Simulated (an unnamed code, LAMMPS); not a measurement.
# Glassy 62P2O5-14Al2O3-24BaO (mol %) (160 atoms): a short ab initio trajectory

Aim: follow glassy 62P2O5-14Al2O3-24BaO (mol %) (160 atoms) for a short time with forces from DFT, then look at structure and electrons in the last frame.

Main program and level: unnamed code; Kohn-Sham DFT, PBE, PAW (set soft_2), plane waves.

### 1. The starting structure

The cell holds 160 atoms: 36 P, 8 Al, 7 Ba and 109 O. Cell: a = 13.219 Å, b = 13.219 Å, c = 13.219 Å, α = 90.0°, β = 90.0°, γ = 90.0°. 160 atoms (36 P, 8 Al, 7 Ba, 109 O) placed at random at 2.92 g/cm³, melted at 4000 K for 10 ps at fixed volume with the Morse and Coulomb pair potential with partial charges (Pedone, Malavasi, Menziani, Cormack and Segre, J. Phys. Chem. B 110, 11780 (2006)). Quenched from 4000 K to 300 K at 10 K/ps and fixed volume, held 10 ps at zero pressure.

What the set-up can't give: The quench rate of 10 K/ps is many orders above laboratory rates, so the cell is likely richer in defects and strain than a real sample. The network of bonds at the start is that of the classical potential that made the cell. Sampling is at Γ alone, for a cell whose shortest periodic width is 13 Å. The levels lack spin–orbit coupling, which is large for the heavy elements here.

### 2. The classical run that made the cell

A classical potential supplies the starting structure, since it reaches far longer times than DFT.

This step: classical MD, Morse and Coulomb pair potential with partial charges (Pedone, Malavasi, Menziani, Cormack and Segre, J. Phys. Chem. B 110, 11780 (2006)) (LAMMPS 22 Jul 2025 - Update 4).

The input, in.lmp:

```
# melt-quench of P36Al8Ba7O109
units metal
atom_style charge
boundary p p p
region box block 0 13.1970 0 13.1970 0 13.1970
create_box 4 box
mass 1 30.9738   # P
mass 2 26.9815   # Al
mass 3 137.3270   # Ba
mass 4 15.9990   # O
create_atoms 1 random 36 314820 NULL overlap 1.5 maxtry 2000
create_atoms 2 random 8 314827 NULL overlap 1.5 maxtry 2000
create_atoms 3 random 7 314834 NULL overlap 1.5 maxtry 2000
create_atoms 4 random 109 314841 NULL overlap 1.5 maxtry 2000
pair_style hybrid/overlay pedone 5.5 coul/long 8.0
pair_coeff * * coul/long
pair_coeff 1 4 pedone 0.831326 2.585833 1.800790 1   # P-O
pair_coeff 2 4 pedone 0.361581 1.900442 2.164818 0.9   # Al-O
pair_coeff 3 4 pedone 0.065011 1.547596 3.393410 5   # Ba-O
pair_coeff 4 4 pedone 0.042395 1.379316 3.618701 22   # O-O
set type 1 charge 3
set type 2 charge 1.8
set type 3 charge 1.2
set type 4 charge -1.2
kspace_style pppm 1.0e-4
neigh_modify delay 0 every 1 check yes
thermo_style custom step time temp pe press density
thermo_modify norm yes
timestep 0.002
thermo 100
min_style cg
minimize 1e-4 1e-4 200 2000
reset_timestep 0
velocity all create 4000 314821 mom yes dist gaussian
# [... 11 lines left out ...]
fix md all nvt temp 4000 300 0.2
run 185000 post no
unfix md
thermo 1666
fix md all npt temp 300 300 0.2 iso 0 0 2
run 5000 post no
unfix md
write_dump all custom glass.dump id type xs ys zs modify sort id
```

Started as:

```sh
$ lmp -in in.lmp -log none -nocite
```

Numbers of over 12 decimals in the logs are rounded to 6 here.

The log of the run:

```text
LAMMPS (22 Jul 2025 - Update 4)
Created orthogonal box = (0 0 0) to (13.197 13.197 13.197)
Created 36 atoms
Created 8 atoms
Created 7 atoms
Created 109 atoms
PPPM initialization ...
  G vector (1/distance) = 0.38535206
  grid = 15 15 15
  estimated relative force accuracy = 6.3570345e-05
   Step          Time           Temp          PotEng         Press         Density
         0   0              0             -2.1274662      593839.36      2.9159772
       100   0.2            0             -20.078413     -4380.4839      2.9159772
       112   0.224          0             -20.114854     -9004.7274      2.9159772
[... 19 lines left out ...]
[... 2 lines left out ...]
Loop on 1 MPI rank(s) for 5000 steps with 160 atoms
   Step          Time           Temp          PotEng         Press         Density
[... 12 lines left out ...]
Loop on 1 MPI rank(s) for 185000 steps with 160 atoms
   Step          Time           Temp          PotEng         Press         Density
[... 1 line left out ...]
    191590   383.18         284.03806     -20.307082     -1657.2807      2.8835336
    193256   386.512        310.61509     -20.307567      22.90274       2.9234574
    194922   389.844        287.82788     -20.308647      1204.7074      2.9228918
    196000   392            291.24241     -20.310382      615.43666      2.9016952
Loop on 1 MPI rank(s) for 5000 steps with 160 atoms
```

### 3. Dynamics started at 600 K

A Langevin thermostat couples each atom to a heat bath, at the price of damped dynamics. The time step is 1.0 fs.

The input, input.yaml:

```yaml
crystal:
  lattice:
    - [13.21862, 0.0, 0.0]
    - [0.0, 13.21862, 0.0]
    - [0.0, 0.0, 13.21862]
  atoms:
    - { symbol: P, position: [0.4429, 0.73368, 0.05887] }
    - { symbol: P, position: [0.55234, 0.78818, 0.76946] }
    - { symbol: P, position: [0.00909, 0.39143, 0.30958] }
    - { symbol: P, position: [0.72086, 0.99885, 0.02323] }
    - { symbol: P, position: [0.95566, 0.94736, 0.57513] }
    - { symbol: P, position: [0.62955, 0.41193, 0.0641] }
    - { symbol: P, position: [0.18417, 0.86052, 0.78299] }
    - { symbol: P, position: [0.64967, 0.58225, 0.80487] }
    - { symbol: P, position: [0.39277, 0.5326, 0.16504] }
    - { symbol: P, position: [0.22848, 0.9821, 0.17902] }
    - { symbol: P, position: [0.08055, 0.49608, 0.66704] }
    - { symbol: P, position: [0.30802, 0.39265, 0.62619] }
    - { symbol: P, position: [0.6754, 0.77562, 0.08424] }
    - { symbol: P, position: [0.76198, 0.58127, 0.59282] }
    - { symbol: P, position: [0.51814, 0.32836, 0.87982] }
    - { symbol: P, position: [0.33855, 0.59236, 0.51023] }
    - { symbol: P, position: [0.88916, 0.78349, 0.81646] }
    - { symbol: P, position: [0.15516, 0.8082, 0.31402] }
    - { symbol: P, position: [0.42997, 0.93868, 0.28153] }
    - { symbol: P, position: [0.21965, 0.08797, 0.78618] }
    - { symbol: P, position: [0.87496, 0.55327, 0.21059] }
    - { symbol: P, position: [0.8314, 0.01127, 0.82086] }
    - { symbol: P, position: [0.36341, 0.26802, 0.35914] }
    - { symbol: P, position: [0.90445, 0.00989, 0.17166] }
    - { symbol: P, position: [0.31994, 0.44895, 0.856] }
    - { symbol: P, position: [0.00594, 0.16615, 0.81168] }
    - { symbol: P, position: [0.02382, 0.12321, 0.44619] }
    - { symbol: P, position: [0.34525, 0.97691, 0.50132] }
    - { symbol: P, position: [0.53215, 0.30358, 0.64593] }
    - { symbol: P, position: [0.0392, 0.52491, 0.89781] }
    - { symbol: P, position: [0.87466, 0.38284, 0.65146] }
    - { symbol: P, position: [0.51401, 0.07041, 0.63122] }
    [... 122 atom lines left out ...]
    - { symbol: O, position: [0.231, 0.41344, 0.92099] }
    - { symbol: O, position: [0.52472, 0.99902, 0.27826] }
    - { symbol: O, position: [0.77017, 0.54412, 0.2479] }
    - { symbol: O, position: [0.56737, 0.5031, 0.80021] }
    - { symbol: O, position: [0.02856, 0.28953, 0.26102] }
    - { symbol: O, position: [0.28081, 0.13174, 0.87072] }
kpoints:
  mp_grid: { grid: [1, 1, 1] }
hamiltonian:
  xc: pbe
scf:
  occupations: { method: fixed }
output:
  forces: true
md:
  timestep: 1.0
  n_steps: 63
  ensemble: nvt_langevin
  temperature: 600
  initial_velocities: maxwell_boltzmann
  seed: 3900
```

Started as:

```sh
$ dft run input.yaml --threads 4 --pin off --max-ram 8192MiB --backend cpu --events-out ev --progress --plain --runs-dir out
```

The log of the run:

```text
Warning: md: disabling space-group detection — thermal motion breaks the input geometry's symmetry, so no spatial operation reduces the k-mesh or symmetrises the density; time reversal is kept, so that k and −k are solved as one point where they differ and the mesh holds both, and exact exchange and, on two spinor components, a DFT+U term hold to it where the run has them: [...]
Engine: dft, aarch64-unknown-linux-gnu
Pseudopotentials: kind: paw
Pseudopotential: P, paw, valence charge 5, recommended cutoff 420 eV (normal), P.paw
Pseudopotential: Al, paw, valence charge 3, recommended cutoff 420 eV (normal), Al.paw
Pseudopotential: Ba, paw, valence charge 10, recommended cutoff 420 eV (normal), Ba.paw
Pseudopotential: O, paw, valence charge 6, recommended cutoff 420 eV (normal), O.paw
[... 5 lines on functional and potentials left out ...]
Crystal: 160 atoms, lattice volume = 2309.715 Å³
Basis set: ecut = 420 eV, 45025 PW (Γ), exchange–correlation on 180×180×180 points (8 copies of the dense FFT grid, shifted against one another)
Bands: 624, of which v1, the nominal top of the filled ones, is band 464 counted from 1 (463 counted from 0)
Symmetry: 1 space group operations
k-points: 1
[... 9 lines on functional and potentials left out ...]
Initial density: superposition of atomic densities (neutral atoms: chi_scale 0, normalization atom), corrected by the library's trained network
Initial wavefunctions: pseudopotential atomic-orbital guess
Functional: x = pbe(κ = 0.804, μ = 0.219515), c = pbe(β = 0.066725)
SCF iter   1: F=—  HF=-135080.539299 eV  |F-HF|=—  |Δ(HF+E_count)|=         —  Δρ=4.15e-3  dr2=7.02e-1  ethr=1.77e-3  ⟨swp⟩=10.0  Hψ=2240  notcnv=0  defer=158
preconditioner: auto → Resta (q_TF=auto, 2.344 Å⁻¹)  ε∞=3.1  [insulator: Δε(μ)=2.725 eV  Ē_g=16.243 eV  n_scr=484 (ndim 8)  ℏωp=23.4 eV  f_vac=0.168  ε∞_Penn≈3.1]
SCF iter   2: F=—  HF=-135080.403078 eV  |F-HF|=—  |Δ(HF+E_count)|=   1.36e-1  Δρ=2.22e-3  dr2=1.64e-1  ethr=7.57e-5  ⟨swp⟩=5.0  Hψ=1031  notcnv=0  defer=158
SCF iter   3: F=—  HF=-135080.374857 eV  |F-HF|=—  |Δ(HF+E_count)|=   2.82e-2  Δρ=9.63e-4  dr2=4.82e-2  ethr=1.77e-5  ⟨swp⟩=6.0  Hψ=865  notcnv=0  defer=145
automatic band count: iteration 3 solves 611 bands in place of 624: the levels show a gap, and the empty bands left out lie too high to hold charge; the band table lists the bands solved (type scf.n_extra_bands for more)
SCF iter   4: F=—  HF=-135080.362025 eV  |F-HF|=—  |Δ(HF+E_count)|=   1.28e-2  Δρ=4.03e-4  dr2=4.59e-3  ethr=5.20e-6  ⟨swp⟩=6.0  Hψ=878  notcnv=0  defer=145
SCF iter   5: F=—  HF=-135080.361589 eV  |F-HF|=—  |Δ(HF+E_count)|=   4.36e-4  Δρ=2.28e-4  dr2=1.11e-3  ethr=4.95e-7  ⟨swp⟩=3.0  Hψ=1064  notcnv=0  defer=145
SCF iter   6: F=—  HF=-135080.361544 eV  |F-HF|=—  |Δ(HF+E_count)|=   4.57e-5  Δρ=6.61e-5  dr2=9.61e-5  ethr=1.19e-7  ⟨swp⟩=3.0  Hψ=922  notcnv=0  defer=145
SCF iter   7: F=—  HF=-135080.362013 eV  |F-HF|=—  |Δ(HF+E_count)|=   4.69e-4  Δρ=3.68e-5  dr2=2.85e-5  ethr=1.04e-8  ⟨swp⟩=3.0  Hψ=1193  notcnv=0  defer=145
SCF iter   8: F=—  HF=-135080.362016 eV  |F-HF|=—  |Δ(HF+E_count)|=   3.04e-6  Δρ=1.14e-5  dr2=3.04e-6  ethr=3.07e-9  ⟨swp⟩=3.0  Hψ=909  notcnv=0  defer=145
SCF iter   9: F=—  HF=-135080.362018 eV  |F-HF|=—  |Δ(HF+E_count)|=   1.50e-6  Δρ=4.53e-6  dr2=4.69e-7  ethr=3.28e-10  ⟨swp⟩=3.0  Hψ=894  notcnv=0  defer=145
SCF iter  10: F=—  HF=-135080.362018 eV  |F-HF|=—  |Δ(HF+E_count)|=   2.40e-7  Δρ=2.51e-6  dr2=1.33e-7  ethr=1.08e-11  ⟨swp⟩=7.0  Hψ=2274  notcnv=0
SCF iter  11: F=-135080.362018 eV  HF=-135080.362018 eV  |F-HF|=8.67e-9  |Δ(HF+E_count)|=   2.62e-8  Δρ=6.57e-7  dr2=9.83e-9  ethr=1.08e-11  ⟨swp⟩=6.0  Hψ=1736  notcnv=0
SCF 1 converged in 11 iterations: F = -135080.362018 eV  dr2 = 9.83e-9
  greatest PAW one-centre occupation: 0.954 electrons in one spin orbital (limit 2), on the Ba atom at site 47 (counted from 0), in its partial waves of l = 0
md step     0: t =     0.00 fs  T =   596.2 K  F+E_penalty+E_count = -135080.36201786 eV  E_kin = 12.331404 eV  (11 SCF iters)
[... from here on, the SCF cycles and remarks between the steps are left out ...]
md step     1: t =     1.00 fs  T =   596.5 K  F+E_penalty+E_count = -135080.38573298 eV  E_kin = 12.337335 eV  (9 SCF iters)
md step     2: t =     2.00 fs  T =   605.4 K  F+E_penalty+E_count = -135080.46028620 eV  E_kin = 12.520594 eV  (9 SCF iters)
md step     3: t =     3.00 fs  T =   618.0 K  F+E_penalty+E_count = -135080.60393104 eV  E_kin = 12.780833 eV  (9 SCF iters)
md step     4: t =     4.00 fs  T =   630.9 K  F+E_penalty+E_count = -135080.81199535 eV  E_kin = 13.048633 eV  (9 SCF iters)
md step     5: t =     5.00 fs  T =   637.6 K  F+E_penalty+E_count = -135081.08441431 eV  E_kin = 13.187271 eV  (6 SCF iters)
md step     6: t =     6.00 fs  T =   637.3 K  F+E_penalty+E_count = -135081.41914271 eV  E_kin = 13.181323 eV  (7 SCF iters)
md step     7: t =     7.00 fs  T =   649.2 K  F+E_penalty+E_count = -135081.80176994 eV  E_kin = 13.425652 eV  (6 SCF iters)
md step     8: t =     8.00 fs  T =   668.4 K  F+E_penalty+E_count = -135082.22784732 eV  E_kin = 13.824529 eV  (7 SCF iters)
md step     9: t =     9.00 fs  T =   703.9 K  F+E_penalty+E_count = -135082.67667305 eV  E_kin = 14.557035 eV  (6 SCF iters)
md step    10: t =    10.00 fs  T =   713.6 K  F+E_penalty+E_count = -135083.11935817 eV  E_kin = 14.759363 eV  (9 SCF iters)
md step    11: t =    11.00 fs  T =   727.5 K  F+E_penalty+E_count = -135083.54092613 eV  E_kin = 15.044937 eV  (7 SCF iters)
md step    12: t =    12.00 fs  T =   739.2 K  F+E_penalty+E_count = -135083.90252564 eV  E_kin = 15.287468 eV  (7 SCF iters)
md step    13: t =    13.00 fs  T =   753.6 K  F+E_penalty+E_count = -135084.18217605 eV  E_kin = 15.586255 eV  (6 SCF iters)
md step    14: t =    14.00 fs  T =   766.6 K  F+E_penalty+E_count = -135084.39916746 eV  E_kin = 15.853642 eV  (7 SCF iters)
md step    15: t =    15.00 fs  T =   775.6 K  F+E_penalty+E_count = -135084.52255116 eV  E_kin = 16.040886 eV  (6 SCF iters)
md step    16: t =    16.00 fs  T =   780.5 K  F+E_penalty+E_count = -135084.53157649 eV  E_kin = 16.142818 eV  (7 SCF iters)
md step    17: t =    17.00 fs  T =   751.4 K  F+E_penalty+E_count = -135084.43765870 eV  E_kin = 15.541027 eV  (7 SCF iters)
md step    18: t =    18.00 fs  T =   740.8 K  F+E_penalty+E_count = -135084.25603998 eV  E_kin = 15.321699 eV  (6 SCF iters)
md step    19: t =    19.00 fs  T =   732.4 K  F+E_penalty+E_count = -135083.99016560 eV  E_kin = 15.147411 eV  (7 SCF iters)
md step    20: t =    20.00 fs  T =   706.6 K  F+E_penalty+E_count = -135083.65712246 eV  E_kin = 14.613420 eV  (9 SCF iters)
md step    21: t =    21.00 fs  T =   674.3 K  F+E_penalty+E_count = -135083.28348628 eV  E_kin = 13.944900 eV  (7 SCF iters)
md step    22: t =    22.00 fs  T =   646.7 K  F+E_penalty+E_count = -135082.87617562 eV  E_kin = 13.373806 eV  (7 SCF iters)
md step    23: t =    23.00 fs  T =   632.5 K  F+E_penalty+E_count = -135082.43617264 eV  E_kin = 13.081016 eV  (7 SCF iters)
[...]
md step    56: t =    56.00 fs  T =   769.3 K  F+E_penalty+E_count = -135084.78706859 eV  E_kin = 15.909666 eV  (7 SCF iters)
md step    57: t =    57.00 fs  T =   777.3 K  F+E_penalty+E_count = -135084.91795434 eV  E_kin = 16.075784 eV  (6 SCF iters)
md step    58: t =    58.00 fs  T =   774.4 K  F+E_penalty+E_count = -135085.05242436 eV  E_kin = 16.015159 eV  (7 SCF iters)
md step    59: t =    59.00 fs  T =   768.5 K  F+E_penalty+E_count = -135085.18628282 eV  E_kin = 15.893772 eV  (7 SCF iters)
md step    60: t =    60.00 fs  T =   774.0 K  F+E_penalty+E_count = -135085.31154953 eV  E_kin = 16.007215 eV  (9 SCF iters)
md step    61: t =    61.00 fs  T =   792.8 K  F+E_penalty+E_count = -135085.40244035 eV  E_kin = 16.396914 eV  (7 SCF iters)
md step    62: t =    62.00 fs  T =   802.4 K  F+E_penalty+E_count = -135085.46815221 eV  E_kin = 16.594259 eV  (7 SCF iters)
md step    63: t =    63.00 fs  T =   786.6 K  F+E_penalty+E_count = -135085.50512976 eV  E_kin = 16.267515 eV  (9 SCF iters)
SCF converged after 9 iterations
Free energy (F): -135085.505130 eV
Harris-Foulkes:  -135085.505130 eV  (|F-HF|=1.77e-8)
Internal energy: -135085.505130 eV  (E = F + TS)
E sigma→0 (E₀):  -135085.505130 eV
Fermi energy:    4.263321 eV
--- Per-component energies (eV) ---
  E_band       = -4628.746486
  E_kinetic    = 23528.489860
  E_local      = -63696.818807  (includes V_loc(G=0)·N_el)
  E_nonlocal   = 6798.014292
  E_hartree    = 23493.560237
  E_xc         = -11826.937569
  E_vxc        = -13729.268537  (∫ρ·V_xc dr)
  E_paw        = -78101.944368  (= ΣΔE_a)
  E_vpaw       = -4516.554385  (= ΣTr[D̂ρ^β])
  E_aug_tail   = 0.273770  (compensation charges beyond the density's cutoff)
  E_ewald      = -35280.142544
  E_smearing   = -0.000000  (= −TS)
  E_closure    = -0.000000  (closes the sum)
  Σ components = -135085.505130   (vs F -135085.505130, Δ=0.00e0)
--- Forces (eV/Å), atoms counted from 1 ---
  atom   1  P     -0.80249380    -2.56835173    -0.40565983
  atom   2  P      0.99641236     1.09566636    -2.67973539
  atom   3  P      0.49012521     0.63424318    -1.05379607
  atom   4  P      0.11020425     0.50532699    -0.35653246
  atom   5  P     -0.08672672     3.97174331     2.90515880
  atom   6  P      0.10031768    -1.40912433     3.32149395
  atom   7  P     -0.58080362    -0.28847393     0.13607651
  atom   8  P     -1.49451981     1.16813895    -1.52686503
  atom   9  P     -0.83466591     1.72544705     1.21078638
  atom  10  P     -2.25501877    -1.96239071    -1.99813902
  atom  11  P      1.02812493    -0.38269843     0.71111289
  atom  12  P     -0.49869282    -0.00478892    -0.32094163
  atom  13  P      1.38776054     0.43324949     2.28592326
  atom  14  P     -1.62205906    -0.11605751     0.22119819
[...]
atom 159  O      0.84364153    -1.02586999    -0.96292255
  atom 160  O     -0.70220904    -0.63909277    -1.28769823
  max |Σ_I F_I| component: 8.51e-5 eV/Å
--- MD trajectory: 63 steps, t = 0.0 → 63.0 fs ---
  final state: T = 786.6 K   F+E_penalty+E_count = -135085.50512976 eV   E_kin = 16.267515 eV
```

Elapsed: 35 min, on 4 threads of Arm Neoverse V2, shared host; peak memory 3.6 GiB; 2.3 h of CPU time.

Reading the cycles: dr2 is the Hartree energy of the density residual (eV), the measure of convergence; HF is the Harris–Foulkes estimate of the energy, which meets the free energy F at convergence.

The program notes that it switched symmetry off.

Rows from the run:

```tsv
time (fs)	T (K)	potential (meV/atom)
0.0	596	0.0
4.0	631	-2.8
8.0	668	-11.7
13.0	754	-23.9
17.0	751	-25.5
21.0	674	-18.3
25.0	583	-7.6
29.0	543	-1.2
34.0	574	-3.9
38.0	609	-8.0
42.0	647	-14.4
46.0	699	-20.7
50.0	741	-24.6
55.0	762	-26.9
59.0	768	-30.2
63.0	787	-32.1
```

Mean square displacement from the first frame to the last: P 0.035 Å², Al 0.052 Å², Ba 0.045 Å², O 0.091 Å².

The mean square displacement by time lag:

```tsv
time lag (fs)	Al (Å²)	Ba (Å²)	O (Å²)	P (Å²)
1.0	7.4e-5	1.5e-5	1.0e-4	5.6e-5
2.0	2.9e-4	5.9e-5	4.0e-4	2.2e-4
3.0	6.6e-4	1.3e-4	9.0e-4	5.0e-4
6.0	0.00256	5.3e-4	0.00346	0.00190
7.0	0.00344	7.2e-4	0.00463	0.00254
8.0	0.00444	9.4e-4	0.00594	0.00325
10.0	0.00674	0.00146	0.00892	0.00484
11.0	0.00802	0.00176	0.0106	0.00571
13.0	0.0108	0.00246	0.0140	0.00753
15.0	0.0137	0.00328	0.0177	0.00940
16.0	0.0153	0.00372	0.0196	0.0103
17.0	0.0168	0.00420	0.0215	0.0113
19.0	0.0200	0.00523	0.0254	0.0131
21.0	0.0231	0.00637	0.0292	0.0148
22.0	0.0246	0.00698	0.0310	0.0156
24.0	0.0276	0.00827	0.0347	0.0172
25.0	0.0291	0.00895	0.0365	0.0179
26.0	0.0305	0.00965	0.0383	0.0186
29.0	0.0345	0.0119	0.0435	0.0206
30.0	0.0357	0.0127	0.0451	0.0212
32.0	0.0380	0.0144	0.0483	0.0224
```

Over the second half of 63 fs the temperature averages 693 K, rising from about 584 to 781 K (means over the first and last quarter of that half). From first frame to last O has the largest mean square displacement, 0.091 Å² at the end; the farthest move is 0.82 Å. The mean temperature of 693 K lies well off the 600 K of the input, so the thermostat hasn't yet brought the run to equilibrium. The count of bonds goes from 223 in the first frame to 221 in the last, by one set of cutoffs: 3 pairs passed out of them and 1 came within. The run spans 0.06 ps, too short for its means to be equilibrium values.

(Continued in part 2 of 2.)

[Logs are printed without paths, hosts, clocks, repeated set-up lines and the standing remarks that a program may print on its own settings, such as how far it seeks lower states.]

[Hosts, paths, dates, database ids (printed as entryN), source tags and the programs' standing remarks are cut or masked in the printed files.]
